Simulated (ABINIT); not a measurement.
Planning a run of ABINIT 10.8.3 on GaS (P6_3/mmc). The input:

```
acell 3*1.0 Angstrom
rprim 
  3.585000000019 -0.000000000004 0.000000000000
  -1.792500000006 3.104701072586 0.000000000000
  0.000000000000 0.000000000000 15.500000000000
ntypat 2
znucl 31 16
natom 8
typat 1 1 1 1 2 2 2 2
xred 
  0.333333333333 0.666666666667 0.170000000000
  0.666666666667 0.333333333333 0.670000000000
  0.333333333333 0.666666666667 0.330000000000
  0.666666666667 0.333333333333 0.830000000000
  0.333333333333 0.666666666667 0.600000000000
  0.666666666667 0.333333333333 0.100000000000
  0.333333333333 0.666666666667 0.900000000000
  0.666666666667 0.333333333333 0.400000000000
pp_dirpath "pseudos"
pseudos "Ga.upf, S.upf"
ecut 45
ngkpt 3 3 1
nshiftk 1
shiftk 0 0 0
kptopt 1
chksymbreak 0
istwfk *1
occopt 1
irdwfk 1
optdriver 4
nband 153
gwcalctyp 27
ecutsigx 45
symsigma 0
nkptgw 3
kptgw 
  0.0000000000 0.0000000000 0.0000000000
  0.3333333333 0.0000000000 0.0000000000
  0.3333333333 0.3333333333 0.0000000000
bdgw 
  41 60
  41 60
  41 60
ecuteps 3.2
irdscr 1
irdqps 1
rhoqpmix 0.3
indata_prefix "in"
outdata_prefix "out"
tmpdata_prefix "tmp"
```

```sh
OMP_NUM_THREADS=1 mpirun -n 4 abinit run.abi > log
```

Question: How long will it take on 4 MPI ranks of AMD EPYC 9R14 (Zen 4), shared host, and how much memory?

It took 38 s; on shared hardware allow 19 s to 77 s. Peak host memory was 2.9 GiB.

[Paths, hosts, dates, memory and timing lines, banners, echoed tables and standing remarks are left out of the program output.]

[Logs are printed without paths, hosts, clocks, repeated set-up lines and the standing remarks that a program may print on its own settings, such as how far it seeks lower states.]

[Runs of the session that timed out or met a known fault of the program may be left out.]

[Hosts, paths, dates, database ids (printed as entryN), source tags and the programs' standing remarks are cut or masked in the printed files.]

[G0W0 gaps are taken among the corrected bands and points alone; a level outside them can change the order at an edge.]

[Where the unnamed code stands beside ABINIT at settings called matched, ABINIT's density can come from a denser mesh and the files from another edition; pairs whose starting gaps differed by over 0.03 eV were left out, so agreement reads better than it is.]
